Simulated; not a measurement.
# Ge_Si in Si (Fd-3m), charge −1, part 2 of 2

Aim: the structure, spin and electronic states of Ge_Si in Si (Fd-3m) with charge −1. The model is a cell of 72 host atoms with 1 Si taken out and 1 Ge put in.

Plane-wave PAW DFT, PBEsol; relaxation and single points of a defect supercell at fixed charge in a uniform background.

So far: Starting point; Geometry, PBEsol.

## (3) Levels and charges at this geometry

Level of this step: plane-wave PAW DFT, PBEsol; single point of a charged defect supercell on the structure relaxed with PBEsol.

Defect states can disperse in a cell of this size, so the energy is taken again at a 2×2×2 shifted mesh, on the relaxed structure. This run also reports how far each state near the gap is spread, and the spin density at the nuclei.

The sampling is now a 2×2×2 shifted mesh.

Input file qm1_M1.point/input.yaml:

```yaml
crystal:
  checkpoint: "../qm1_M1.relax.run"
  host: checkpoint
total_charge: -1
basis:
  ecutwfc: 420
  xc_grid: 2
hamiltonian:
  xc: pbesol
kpoints:
  mp_grid: { grid: [2, 2, 2], shift: [0.5, 0.5, 0.5] }
magnetization:
  spin_polarized: true
  initial_magnetization: 1
  spin_locking: { lock_magnetization: hard }
scf:
  occupations: { method: fermi_dirac, width: 0.01 }
  max_iter: 100
output:
  forces: true
  eigenvalues: true
  charged_corrections:
    epsilon: 13.29
    static_epsilon: 13.29
    defect_position: [0.583333, 0.583333, 0.4375]
  eigenstates: { localisation: true }
  populations: true
  efg: {}
  band_densities: [{ bands: [v1, v1] }, { bands: [c1, c1] }]
  write_density: true
  write_potential: true
  volumetric_format: npy
checkpoint:
  read: "../qm1_M1.relax.run"
  write: "../qm1_M1.point.run"
  compress: false
  write_wavefunctions: false
  write_every: 100000
```

Launch:

```sh
> dft run input.yaml --threads 4 --pin off --max-ram 6594MiB --backend cpu --events-out ev --progress --plain --runs-dir out
```

Numbers of over 12 decimals in the logs are rounded to 6 here.

The program printed:

```text
[...]
crystal.checkpoint: the structure is that of <dir>, a `relax` run, at its step 5: its result, under pbesol at a charge of -1 e; 72 atoms read, 0 with a starting moment; crystal.structure_sha256 for this input is
[...]
Crystal: 72 atoms, lattice volume = 1443.893 Å³
Basis set: ecut = 420 eV, 28153 PW (Γ), exchange–correlation on 160×160×216 points (8 copies of the dense FFT grid, shifted against one another)
Bands: 222, of which v1, the nominal top of the filled ones, is band 150 counted from 1 (149 counted from 0)
Symmetry: 1 space group operations
[...]
k-points: 4 of 8 (time reversal used)
[...]
Stability of the state it starts from, as read at its close in the collinear treatment: not read negative (Ritz values of 1 − χ₀K, real part plus size of imaginary part, from 1.0 to 1.1, by its mixing steps under no symmetry); [...]
Starting moments: Σ|m| = 1 μB on 72 of 72 sites; this step starts from the density that it was given
[...]
iter 1 solved again at ethr=1.19e-4 eV; its pass at ethr=3.10e-3 eV (dr2=3.57e-1 eV) is discarded
[...]
SCF iter   9: F=-48372.719359 eV  HF=-48372.719359 eV  |F-HF|=8.00e-11  |Δ(HF+E_count)|=   4.74e-9  Δρ=9.04e-8 (↑8.75e-8 ↓9.04e-8)  dr2=8.58e-10  dr2_m=3.60e-12  M=1.000 μB ∫|m|=1.018 μB  ethr=4.14e-12  ⟨swp⟩=5.0  Hψ=7983  notcnv=0
SCF 1 converged in 9 iterations: F = -48372.719359 eV  dr2 = 8.58e-10
[...]
SCF converged after 9 iterations
[...]
an eigenvalue changed by more than its tolerance at an iteration that met the thresholds in force, so the SCF went on 1 time: the last check was not made
the last check of whether an eigenvalue changes by more than its tolerance under the output density was not made (no_room)
Magnetization: 1.0000 μB (150.0000 up, 149.0000 down)
Absolute magnetization: 1.0176 μB (∫|ρ↑−ρ↓|, with the PAW one-centre terms)
[...]
Per-site moments (μB) at R_I (Å): [(0.00318474, 0.968245), (0.00323315, 0.967831), (0.00315275, 0.968011), [... 69 left out ...]
Free energy (F): -48372.719359 eV
[...]
Internal energy: -48372.718892 eV  (E = F + TS)
E sigma→0 (E₀):  -48372.719126 eV
Entropy (-TS):   -0.000468 eV (-0.006 meV/atom)
Fermi energy:    6.852252 (↑ 6.923472, ↓ 6.459841) eV
[...]
--- Forces (eV/Å), atoms counted from 1 ---
  atom   1  Si    -0.00652641    -0.00647614     0.08547267
  atom   2  Si     0.00903183     0.00973899    -0.09589850
  [... 30 atoms left out ...]
  atom  33  Si    -0.01499841    -0.01554356     0.05807697
  [... 1 atom left out ...]
  atom  35  Ge    -0.01087041    -0.01109518     0.04042036
  atom  36  Si     0.00390396     0.00558658    -0.01248045
  [... 1 atom left out ...]
  atom  38  Si    -0.00131081     0.00026344     0.01739080
  [... 2 atoms left out ...]
  atom  41  Si    -0.01736939    -0.01695781     0.09850905
  [... 1 atom left out ...]
  atom  43  Si    -0.00875465     0.00979456     0.08185992
  atom  44  Si     0.03414868     0.00735286    -0.08433256
  [... 12 atoms left out ...]
  atom  57  Si    -0.01796455    -0.01703203     0.09834343
  [... 1 atom left out ...]
  atom  59  Si     0.01107260    -0.00875649     0.07973090
  atom  60  Si     0.01037122     0.03377281    -0.08341326
  [... 12 atoms left out ...]
  max |Σ_I F_I| component: 7.02e-8 eV/Å
--- PAW observables at the nuclei: V_zz in 10²¹ V/m², potentials from the cell's mean, atoms counted from 1 ---
  [... 64 lines on atoms farther from the defect left out ...]
  atom  33  Si V_zz =    +0.178002   η = 0.8893   by run symmetry: allowed
            electrostatic potential = -1358.443230 V   contact ρ = 12761.664431 e/Å³   contact ρ_s (e/Å³): all electrons +0.086877, valence +0.086422
  [... 2 lines on atoms farther from the defect left out ...]
  atom  35  Ge V_zz =    +0.463783   η = 0.1508   by run symmetry: allowed
[...]
atom  36  Si V_zz =    +0.923771   η = 0.0715   by run symmetry: allowed
[...]
atom  38  Si V_zz =    +0.811852   η = 0.3446   by run symmetry: allowed
[...]
atom  41  Si V_zz =    +0.198347   η = 0.5997   by run symmetry: allowed
[...]
atom  43  Si V_zz =    +0.121292   η = 0.3912   by run symmetry: allowed
[...]
atom  44  Si V_zz =    +0.757117   η = 0.2509   by run symmetry: allowed
[...]
atom  57  Si V_zz =    +0.200296   η = 0.5805   by run symmetry: allowed
[...]
atom  59  Si V_zz =    +0.116747   η = 0.3696   by run symmetry: allowed
[...]
atom  60  Si V_zz =    +0.762827   η = 0.2502   by run symmetry: allowed
[...]
--- Charged-cell corrections in eV (Makov–Payne, q = -1.000 e, ε = 13.290) ---
[...]
E_corr1          = +0.136236  (monopole, q²α_M/2εL)
[...]
--- Band table (eV; the first three rows and the last of 8) ---
[...]
[... further k-points left out ...]
--- Löwdin populations: 72 sites ---
  site symbol       q [e]    m [muB]
     0     Si      3.9757     0.0119
     1     Si      3.9757     0.0119
  [... 30 atoms left out ...]
    32     Si      3.9764     0.0108
  [... 1 atom left out ...]
    34     Ge     14.0739     0.0107
    35     Si      3.9534     0.0128
  [... 1 atom left out ...]
    37     Si      3.9527     0.0129
  [... 2 atoms left out ...]
    40     Si      3.9760     0.0112
  [... 1 atom left out ...]
    42     Si      3.9767     0.0119
    43     Si      3.9532     0.0122
  [... 12 atoms left out ...]
    56     Si      3.9760     0.0112
  [... 1 atom left out ...]
    58     Si      3.9767     0.0119
    59     Si      3.9532     0.0122
  [... 12 atoms left out ...]
  spilling = 0.009098 (of n_electrons = 299.000000)
--- Band densities, each state counted as filled ---
  window                                       electrons  max residual (eV)  cut levels
  bands: [v1, v1]                    1.000000 + 1.000000             1.2e-4           0
  bands: [c1, c1]                    1.000000 + 1.000000             1.4e-4           0
```

It took 3.2 min on 4 threads of Intel Xeon Platinum 8488C (Sapphire Rapids), shared host; peak memory 6.5 GiB; 13 min of CPU time.

The column dr2 measures how far the density is from self-consistency, as an energy; F and HF (Harris–Foulkes) agree once it is small.

Under PBEsol at a 2×2×2 shifted mesh the largest force component on this structure is 0.10 eV/Å.

From eigenstates.tsv, first k-point; energies on the run's zero. The participation number counts the atoms that a state is spread over, of 72; bands count from 0.

```tsv
spin	band	energy (eV)	occupation	participation	largest share on	share
down	143	5.206	1.00	56.9	Ge35	0.03
down	144	5.389	1.00	71.7	Ge35	0.02
down	145	5.449	1.00	71.8	Ge35	0.02
down	146	5.615	1.00	71.6	Ge35	0.02
down	147	6.019	1.00	71.8	Ge35	0.02
down	148	6.090	1.00	71.9	Ge35	0.02
down	149	6.882	0.00	71.8	Si15	0.01
down	150	7.103	0.00	71.6	Si36	0.02
down	151	7.266	0.00	71.7	Si10	0.02
down	152	7.573	0.00	71.3	Si38	0.02
down	153	7.588	0.00	70.4	Si8	0.02
up	144	5.379	1.00	71.7	Ge35	0.02
up	145	5.441	1.00	71.8	Ge35	0.02
up	146	5.607	1.00	71.6	Ge35	0.02
up	147	6.012	1.00	71.8	Ge35	0.02
up	148	6.081	1.00	71.9	Ge35	0.02
up	149	6.852	1.00	71.8	Si15	0.02
up	150	7.068	0.00	71.6	Si36	0.02
up	151	7.239	0.00	71.7	Si10	0.02
up	152	7.553	0.00	71.2	Si38	0.02
up	153	7.569	0.00	70.4	Si8	0.02
up	154	7.666	0.00	69.0	Si71	0.02
```

Valence electrons by atom (Löwdin), nearest atoms first, with the excess over far atoms of the same element, which can also hold differences between inequivalent host sites (the log counts sites from 0):

```tsv
atom	distance from the centre (Å)	electrons	excess
Ge35	0.01	14.074	-
Si60	2.38	3.953	-0.023
Si44	2.38	3.953	-0.023
Si36	2.39	3.953	-0.022
Si38	2.40	3.953	-0.023
Si59	3.84	3.977	0.001
Si43	3.84	3.977	0.001
Si57	3.84	3.976	0.000
```

The atoms' spheres hold 0.23 of the 1 μB, none over 0.01 μB.

Contact couplings A = (2/3) μ0 ge μB gN μN ρs / (2S h), for each element's most abundant magnetic isotope:

```tsv
atom	isotope	distance from the centre (Å)	contact spin density (e/Å³)	A (MHz)
Si39	29Si	7.68	0.116	-15.2
Si21	29Si	5.44	0.107	-14.1
Si53	29Si	5.43	0.107	-14.1
Si69	29Si	6.65	0.107	-14.1
Si17	29Si	5.43	0.106	-13.9
Si49	29Si	5.43	0.106	-13.9
Si5	29Si	5.44	0.104	-13.7
Si66	29Si	4.50	0.104	-13.7
Si70	29Si	7.05	0.104	-13.7
Si63	29Si	6.65	0.103	-13.6
```

Valence density in the ac plane at fractional y = 0.583, through the centre, with atoms of Si and Ge within 0.45 Å of it. It is the smooth field of the valence electrons, not physical close to the nuclei.

Values in e/Å³, 13 rows by 16 columns, each cell a mean:
```
 0  0  0  0  0  0  0  0  0  0  0  0  0  0  0  0
 0  0  0  0  0  0  0  0  0  0  0  0  0  0  0  0
 0  0  0  0  0  0  0  0  0  0  0  0  0  0  0  0
 0  0  0  0  0  0  0  0  0  0  0  0  0  0  0  0
 0  0  0  0  0  0  0  0  0  0  0  0  0  0  0  0
 0  0  0  0  0  0  0  0  0  0  0  0  0  0  0  0
 0  0  0  0  0  0  0  0  2  3  0  0  0  0  0  0
 0  0  0  0  0  0  0  0  2 15  2  0  0  0  0  0
 0  0  0  0  0  0  0  0  0  0  0  0  0  0  0  0
 0  0  0  0  0  0  0  0  0  0  0  0  0  0  0  0
 0  0  0  0  0  0  0  0  0  0  0  0  0  0  0  0
 0  0  0  0  0  0  0  0  0  0  0  0  0  0  0  0
 0  0  0  0  0  0  0  0  0  0  0  0  0  0  0  0
```
Columns run along a (11.5 Å), rows up along c (15.4 Å). Atoms in or near the plane, at fractional coordinates: Si at (0.25, 0.19), Si at (0.25, 0.44), Si at (0.25, 0.69), Si at (0.25, 0.94), Si at (0.58, 0.19), Ge at (0.58, 0.44), Si at (0.58, 0.69), Si at (0.58, 0.94), Si at (0.92, 0.19), Si at (0.92, 0.44), Si at (0.92, 0.69), Si at (0.92, 0.94).

Electrostatic potential energy in the ac plane at fractional y = 0.583, through the centre, with atoms of Si and Ge within 0.45 Å of it. With pseudopotentials it is smooth inside the atoms' cores, unlike the true potential.

Ten even steps from '_' (-52 eV) to '@' (10 eV), each cell a mean:
```
@@@@@@@@@@##--..--**%%@@@@@@@@%%++::..==##@@@@@@@@@@%%==..::++%%
%%@@@@@@@@%%==____..++%%@@@@@@@@##--____::##@@@@@@@@%%**..____==
%%%%%%####%%%%**====**%%%%%%####%%%%**====##%%%%%%##%%%%##++==++
@@@@%%##****%%@@@@@@@@@@@@%%##**##%%@@@@@@@@@@@@%%****##%%@@@@@@
@@@@@@@@%%%%%%@@@@@@@@@@@@@@@@%%%%%%@@@@@@@@@@@@@@%%%%%%%%@@@@@@
@@@@@@@@@@%%%%%%%%@@@@@@@@@@@@@@%%%%%%@@@@@@@@@@@@@@%%%%%%%%@@@@
@@@@@@@@@@##--..--**%%@@@@@@@@%%++::..==##@@@@@@@@@@%%==::::++%%
%%@@@@@@@@%%==____..++%%@@@@@@@@##--____::##@@@@@@@@%%**..____==
##%%%%####%%%%**====**%%%%%%####%%%%**====##%%%%%%##%%%%##++==++
@@@@@@##****%%@@@@@@@@@@@@%%##**##%%@@@@@@@@@@@@%%****##%%@@@@@@
@@@@@@@@%%%%%%@@@@@@@@@@@@@@@@%%%%%%@@@@@@@@@@@@@@%%%%%%%%@@@@@@
@@@@@@@@@@%%%%%%%%@@@@@@@@@@@@@@%%##%%@@@@@@@@@@@@@@%%%%%%%%@@@@
@@@@@@@@@@##--..--**%%@@@@@@@@%%++==--++##@@@@@@@@@@%%==::::++%%
%%@@@@@@@@%%==____..++%%@@@@@@@@##==::::==##@@@@@@@@%%**..____--
##%%%%####%%%%**====**%%%%%%##%%%%%%**++++**%%%%%%##%%%%##++==++
@@@@%%##****%%@@@@@@@@@@@@%%##**##%%@@@@@@@@@@@@%%##**##%%@@@@@@
@@@@@@@@%%%%%%@@@@@@@@@@@@@@@@%%%%%%@@@@@@@@@@@@@@@@%%%%%%@@@@@@
@@@@@@@@@@%%%%%%%%@@@@@@@@@@@@@@%%%%%%@@@@@@@@@@@@@@%%%%%%%%@@@@
@@@@@@@@@@##--..--**%%@@@@@@@@%%++::::==##@@@@@@@@@@%%==::::++%%
%%@@@@@@@@%%==____..++%%@@@@@@@@##::____::##@@@@@@@@%%**..____--
##%%%%####%%%%**====**%%%%%%####%%%%**====##%%%%%%##%%%%##++--++
@@@@@@##****%%@@@@@@@@@@@@%%##**##%%@@@@@@@@@@@@%%##**##%%@@@@@@
@@@@@@@@%%%%%%@@@@@@@@@@@@@@@@%%%%%%@@@@@@@@@@@@@@%%%%%%%%@@@@@@
@@@@@@@@@@%%%%%%@@@@@@@@@@@@@@@@%%%%%%@@@@@@@@@@@@@@%%%%%%%%@@@@
```
Columns run along a (11.5 Å; values clipped at the 3rd and 97th percentile), rows up along c (15.4 Å). Atoms in or near the plane, at fractional coordinates: Si at (0.25, 0.19), Si at (0.25, 0.44), Si at (0.25, 0.69), Si at (0.25, 0.94), Si at (0.58, 0.19), Ge at (0.58, 0.44), Si at (0.58, 0.69), Si at (0.58, 0.94), Si at (0.92, 0.19), Si at (0.92, 0.44), Si at (0.92, 0.69), Si at (0.92, 0.94).

From the caveats of place-levels on the PBEsol run of this state at a 2×2×2 shifted mesh, each cut to its opening words:

- charge −1 (1 μB): how wide its charge is, is not read beside other atoms or cores, and a band state would take no correction
- charge −1 (1 μB): a band-filling correction moves a carrier to the host's band edge, which changes its energy by -0.272 eV
- charge −1 (1 μB): its moments are held at its close (magnetization.spin_locking), by a field of 0.047 eV a Bohr magneton, and its energy and levels are of the state that this [...]

## (4) Results

```json
{"charge": "−1", "total moment": "1.00 μB, locked in the input", "energy gained in the first finished relaxation of this state as set up": "1.96 eV, from the randomly displaced start", "largest displacement from the ideal sites": "0.04 Å", "neighbours of Ge35": "Si 2.39, Si 2.39, Si 2.39, Si 2.39, Si 3.84, Si 3.85, Si 3.85, Si 3.85, Si 3.85, Si 3.85, Si 3.85, Si 3.85, Si 3.85, Si 3.85 Å", "move of Ge35 off its site": "0.01 Å", "states at the filling edge": "highest filled above lowest empty"}
```

**Reading.** At charge −1 the cell relaxes by 1.96 eV from its start (a figure that depends in part on that start) in its first finished relaxation; after the last one (PBEsol) atoms stand up to 0.04 Å from the ideal sites. place-levels (PBEsol) holds charge −1 at 1 μB, and puts (0/−1) at 0.47 eV (with band filling) above the valence top, with a gap of 0.46 eV. The energy fell by 1.956 eV from the randomly displaced start; against the sites as typed, Si38 ends farthest off, by 0.04 Å, once the mean shift is taken out. Under PBEsol at a 2×2×2 shifted mesh, the highest filled level lies above the lowest empty one, over k-points or spin channels, under a smearing of 0.01 eV. Under PBEsol at a 2×2×2 shifted mesh, the place-levels run that reads this state adds a band-filling term of -0.27 eV, which it does where it finds carriers beyond a band edge of the host. Under PBEsol the spin or a carrier reads as spread out; as far as it is, those hyperfine couplings shrink as the cell grows and aren't those of a centre alone. What this leaves open: PBEsol makes the gap too small and tends to spread out bound carriers.

[Logs are printed without paths, hosts, clocks, repeated set-up lines and the standing remarks that a program may print on its own settings, such as how far it seeks lower states.]

[Hosts, paths, dates, database ids (printed as entryN), source tags and the programs' standing remarks are cut or masked in the printed files.]

[A defect's name tells the site on which it was built; relaxed atoms can leave that site.]

[For some hosts the program warned that the k-mesh of the response run may be too coarse for force constants and the static dielectric constant; such warnings are not shown here.]
